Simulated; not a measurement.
In doubt: one-shot GW on d or f shells is unsure (in some of the runs), so the values of those runs are not to be relied on.

The crystal is Cs2TlCoF6 (Fm-3m).

Symmetry: Fm-3m, No. 225, cubic system. Conventional cell: a = 9.183 Å, b = 9.183 Å, c = 9.183 Å, α = 90.00°, β = 90.00°, γ = 90.00°. Cs has 12 F at 3.27 Å nearest. Tl has 6 F at 2.70 Å nearest. Nearest to Co lie 6 F at 1.89 Å. F has 1 Co at 1.89 Å and 1 Tl at 2.70 Å and 4 Cs at 3.27 Å nearest. Farther neighbours and most contacts between anions are not listed.

```xyz
10
Lattice="0.0000 4.5913 4.5913 4.5913 0.0000 4.5913 4.5913 4.5913 0.0000" Properties=species:S:1:pos:R:3 pbc="T T T"
Cs    2.2957    2.2957    2.2957
Cs    6.8870    6.8870    6.8870
Tl    4.5913    4.5913    4.5913
Co    0.0000    0.0000    0.0000
F     4.5913    4.5913    1.8924
F     7.2902    4.5913    4.5913
F     4.5913    4.5913    7.2902
F     4.5913    1.8924    4.5913
F     4.5913    7.2902    4.5913
F     1.8924    4.5913    4.5913
```

The cell and positions are those that the Materials Project relaxed with its own functionals (PBE, PBE+U or r2SCAN), kept fixed. In the band run's own cell and settings the largest force is 0.11 eV/Å. Spin-orbit coupling is left out unless a run names it.

Gaps computed with an electronic-structure code without a self-energy: PBE 1.33 eV, PBE+SOC 1.22 eV, r2SCAN 2.36 eV and PBE0 5.18 eV. The mean ε∞ by PBE perturbation theory is 3.22.

Q: Estimate the G0W0@PBE gap with 4×4×4 mesh, 1061 empty bands, screening to 180 eV, PAW set soft_1 files.

About 3.53 eV: on its mesh the run moves the gap from 1.33 eV by +2.20 eV. Among the scalar-relativistic levels given, r2SCAN is nearest (−1.17 eV). One-shot corrections scale roughly with one over ε∞, here 0.31. Spin-orbit coupling is not in that value; its −0.12 eV at the PBE level would bring it to about 3.42 eV. Bands and cutoff are finite, so the gap is not at the basis limit. The miss can reach some tenths of an eV and take either sign; the mesh is an error of its own. Where an edge is built on 6p states of lead, bismuth or thallium, scalar-relativistic gaps usually stand too wide, by a few tenths to over one eV. The runs have no spin polarisation. For a closed low-spin shell that is the natural state; where a d or f shell is open it is a constraint, and the gap is then not the crystal's own. With d states at the gap, one-shot GW leans hard on its start. The many-body steps are scalar-relativistic: spin-orbit coupling is not in them. The program marks a band-edge row as in doubt, so the gap is less sure than its digits.

Measured cost of this study's runs, whether or not they are used above (Cs2TlCoF6, 10 atoms, k-mesh 4×4×4), all on 1 × NVIDIA H100 80GB HBM3 (shared by up to 6 runs) with 2 threads of AMD EPYC 7R13 (Zen 3), shared host:

| run | level | cutoff | empty bands | screening cutoff | frequencies | wall time |
| --- | --- | --- | --- | --- | --- | --- |
| SCF and bands | PBE | 420 eV | – | – | – | 8.8 s |
| G0W0 | PBE | 420 eV | 1061 | 180 eV | contour deformation | 73 s |
| SCF and bands | r2SCAN | 500 eV | – | – | – | 7.4 s |
| SCF and bands | PBE, spin-orbit | 420 eV | – | – | – | 11 s |
| dielectric response | PBE | 420 eV | – | – | – | 40 s |
| SCF and bands | PBE0 | 420 eV | – | – | – | 52 s |

[Paths, hosts, dates, memory and timing lines, banners, echoed tables and standing remarks are left out of the program output.]

[Logs are printed without paths, hosts, clocks, repeated set-up lines and the standing remarks that a program may print on its own settings, such as how far it seeks lower states.]

[Runs of the session that timed out or met a known fault of the program may be left out.]

[Cells called generated may have been cut or substituted from an entry of the Crystallography Open Database or the Materials Project.]

[Hosts, paths, dates, database ids (printed as entryN), source tags and the programs' standing remarks are cut or masked in the printed files.]
